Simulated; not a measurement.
# GdCuSi: which magnetic order is lowest, part 2 of 2

A self-consistent run ends on one state, which hangs on the start. Several orders of GdCuSi are therefore started and their energies compared.

Plane-wave spin-polarised DFT; first run at LDA with U = 3.6 eV on Gd f; each input names its own settings.

So far, largest site moment (μB): step 2 (order 1, typed as ferro +) 7.11; step 3 (order 2, typed as antiferro q=(0,1/2,0) +−) 7.08.

In doubt: couplings from runs with rigid moments are approximate, which bears on exchange couplings and what follows from them.

### Step 4. Order 3, typed as antiferro q=(0,1/2,1/2) +−

Level of this step: LDA with U = 3.6 eV on Gd f; plane-wave spin-polarised DFT, collinear, default PAW files, self-consistent single point.

The density is converged from the given moments; the state reached depends on that start.

This order needs a doubled cell of 6 atoms.

This run holds the same structure in another cell (c 4.033 → 5.740 Å, α 90.0 → 44.6°, β 90.0 → 110.8°).

File input.yaml:

```yaml
crystal:
  lattice:
    - [4.0846135768, 0.0, 0.0]
    - [-4.0846135768, 7.0747582444, 0.0]
    - [-2.0423067884, 3.5373791222, 4.033322]
  atoms:
    - { symbol: Gd, position: [0.66666667, 0.166666665, 0.0], spin: 7.0 }
    - { symbol: Gd, position: [0.66666667, 0.666666665, 0.0], spin: -7.0 }
    - { symbol: Si, position: [0.33333333, 0.083333335, 0.5] }
    - { symbol: Si, position: [0.33333333, 0.583333335, 0.5] }
    - { symbol: Cu, position: [0.0, 0.75, 0.5] }
    - { symbol: Cu, position: [0.0, 0.25, 0.5] }
magnetization:
  spin_polarized: true
kpoints:
  mp_grid: { grid: [12, 6, 12] }
hamiltonian:
  xc: lda
  hubbard: { sites: [{ species: Gd, l: f, u_eff: 3.6 }] }
scf:
  occupations: { method: fermi_dirac, width: 0.15 }
  lower_state_search: "off"
checkpoint:
  write: ground.run
  compress: false
  write_wavefunctions: false
  write_every: 100000
```

Command:

```bash
> dft run input.yaml --threads 2 --pin off --max-ram 5120MiB --backend cpu --events-out ev --progress --plain --runs-dir out
```

Numbers of over 12 decimals in the logs are rounded to 6 here.

Log:

```text
[...]
Crystal: 6 atoms, lattice volume = 116.554 Å³
Basis set: ecut = 420 eV, 2297 PW (Γ)
Bands: 58, of which v1, the nominal top of the filled ones, is band 41 counted from 1 (40 counted from 0)
Symmetry: 4 space group operations
[...]
k-points: 154 of 864 (time reversal used)
[...]
Starting moments: Σ|m| = 14 μB on 2 of 6 sites
[...]
k-point 1 ↑: bands = [... 37 lower, 11.0225, 11.7600, 11.9701, 12.1857, 12.2365, 13.0232, 14.1471, 14.2711, ... 14 higher]
  k-point 2 ↑: bands = [... 37 lower, 10.9585, 11.2645, 12.1612, 12.3605, 12.4244, 13.4944, 14.1720, 14.2098, ... 14 higher]
  k-point 153 ↓: bands = [... 37 lower, 10.0435, 10.6841, 10.8171, 12.0101, 12.2267, 13.8287, 13.9649, 14.1851, ... 14 higher]
Occupation matrices written to <dir>
[key lines of the parts left out:]
SCF converged after 18 iterations (15 of them on 58 bands)
Magnetization: 0.0000 μB (41.0000 up, 41.0000 down)
Free energy (F): -32586.063732 eV
Fermi energy:    12.250251 eV
```

Elapsed: 2.5 min, on 2 threads of Arm Neoverse V2, shared host; peak memory 1.6 GiB; 5 min of CPU time.

Site moment by atom:

```csv
atom,site moment (μB)
Gd1,7.08
Gd2,-7.08
Si3,0.00
Si4,0.00
Cu5,0.00
Cu6,0.00
```

The run ends antiferromagnetic, with moments up to 7.08 μB, 3.82 meV an atom above the first run in free energy.

### Step 5. Start 4: antiferro q=(0,0,1/2) +−

The cell is doubled to 6 atoms to hold this order.

This run holds the same structure in another cell (b 8.169 → 4.085 Å, c 5.740 → 8.067 Å, α 44.6 → 90.0°, β 110.8 → 90.0°).

input.yaml, the sections that differ from step 4:

```yaml
crystal:
  lattice:
    - [4.0846135768, 0.0, 0.0]
    - [-2.0423067884, 3.5373791222, 0.0]
    - [0.0, 0.0, 8.066644]
  atoms:
    - { symbol: Gd, position: [0.66666667, 0.33333333, 0.0], spin: 7.0 }
    - { symbol: Gd, position: [0.66666667, 0.33333333, 0.5], spin: -7.0 }
    - { symbol: Si, position: [0.33333333, 0.66666667, 0.25] }
    - { symbol: Si, position: [0.33333333, 0.66666667, 0.75] }
    - { symbol: Cu, position: [0.0, 0.0, 0.25] }
    - { symbol: Cu, position: [0.0, 0.0, 0.75] }
kpoints:
  mp_grid: { grid: [12, 12, 6] }
# magnetization, hamiltonian, scf, checkpoint: as in step 4
```

Log:

```text
[...]
Crystal: 6 atoms, lattice volume = 116.554 Å³
Basis set: ecut = 420 eV, 2283 PW (Γ)
Bands: 58, of which v1, the nominal top of the filled ones, is band 41 counted from 1 (40 counted from 0)
Symmetry: 12 space group operations
[...]
k-points: 76 of 864 (time reversal used)
[...]
Starting moments: Σ|m| = 14 μB on 2 of 6 sites
[...]
k-point 1 ↑: bands = [... 37 lower, 12.1732, 12.1732, 13.0147, 13.4755, 13.4755, 13.7809, 13.7809, 14.0296, ... 14 higher]
  k-point 2 ↑: bands = [... 37 lower, 12.3271, 12.3271, 13.0858, 13.0858, 13.4685, 13.9009, 13.9009, 14.0283, ... 14 higher]
  k-point 75 ↓: bands = [... 37 lower, 9.5533, 9.5664, 11.5388, 11.6759, 12.5423, 12.6305, 14.2759, 14.3209, ... 14 higher]
Occupation matrices written to <dir>
[key lines of the parts left out:]
SCF converged after 18 iterations (15 of them on 58 bands)
Magnetization: 0.0000 μB (41.0000 up, 41.0000 down)
Free energy (F): -32586.057585 eV
Fermi energy:    12.247880 eV
```

It took 71 s on 2 threads; peak memory 0.97 GiB.

The run ends antiferromagnetic, with moments up to 7.07 μB, 4.85 meV an atom above the first run in free energy.

### Step 6. The states side by side

Lowest of the starts tried; no proof of the ground state. Ranking, by row:

```csv
typed order,final state,order kept,energy over the lowest (meV an atom),energy (meV a magnetic atom),largest moment (μB),net moment (μB a cell),atoms
ferro +,ferromagnetic,yes,0,0,7.109,7.337,3
"antiferro q=(0,1/2,0) +-",antiferromagnetic,yes,3.461,10.38,7.08,0,6
"antiferro q=(0,1/2,1/2) +-",antiferromagnetic,yes,3.822,11.47,7.076,0,6
"antiferro q=(0,0,1/2) +-",antiferromagnetic,yes,4.847,14.54,7.071,0,6
```

### Step 7. Against a Heisenberg model

Couplings from a run on the lowest state (rigid moments), the nearest shells, then any above a tenth of the largest J:

```csv
pair,distance (Å),mean J (meV),range within the shell (meV)
Gd–Gd,4.03,0.699,0
Gd–Gd,4.08,0.481,0
Gd–Gd,5.74,0.139,0
Gd–Gd,7.07,-0.103,0
Gd–Gd,8.07,-0.0809,0
Gd–Gd,8.14,0.189,0
Gd–Gd,8.17,-0.00587,0
Gd–Gd,9.04,-0.0351,0
```

With E = −Σ J e·e over ordered pairs, summed pair by pair out to 11.48 Å, the orders cost (meV a magnetic atom):

```csv
typed order,self-consistent,from the couplings
ferro +,0.0,0.0
"antiferro q=(0,1/2,0) +-",10.4,8.2
"antiferro q=(0,1/2,1/2) +-",11.5,9.2
"antiferro q=(0,0,1/2) +-",14.5,11.4
```

### Step 8. Summary of results

- lowest state found: ferromagnetic (typed ferro +)
- largest site moment in that state: 7.11 μB
- net moment a cell in that state: 7.34 μB
- next state: antiferromagnetic, 10.4 meV a magnetic atom higher

In words: Of the runs that finished, the ferromagnetic state from the start «ferro +» lies lowest, with moments up to 7.11 μB, 10 meV a magnetic atom below the next, an antiferromagnetic state. The moments on Gd change by no more than 1 % between the orders, so they keep their size. The couplings rank the orders as the self-consistent runs do; the largest miss is 3.10 meV, on an order at 14.5 meV. These are free energies at a smearing of 0.15 eV; extrapolated to zero width the step to the next state is 13.4 meV a magnetic atom.

**Limits.** Only free energies at a smearing of 0.15 eV are compared; with states at the Fermi level the differences shift at zero width. Only 4 distinct collinear end states were compared; further patterns, canted and longer-period orders are not in the ranking. The cell is a computed entry of a database, at its computed volume; whether it is the phase that this substance takes at low temperature was not checked, so the results belong to this structure alone. The program's own search for lower states was off in the run that this rests on. The 4f shell is half filled, so it carries no orbital moment to first order.

[Logs and program files are shortened in this print: banners, set-up blocks, solver, clock and traceback lines can be left out without a mark of their own.]

[Logs are printed without paths, hosts, clocks, repeated set-up lines and the standing remarks that a program may print on its own settings, such as how far it seeks lower states.]

[Hosts, paths, dates, database ids (printed as entryN), source tags and the programs' standing remarks are cut or masked in the printed files.]

[Where a cell is said to come from a database of computed structures, the database is the Materials Project.]
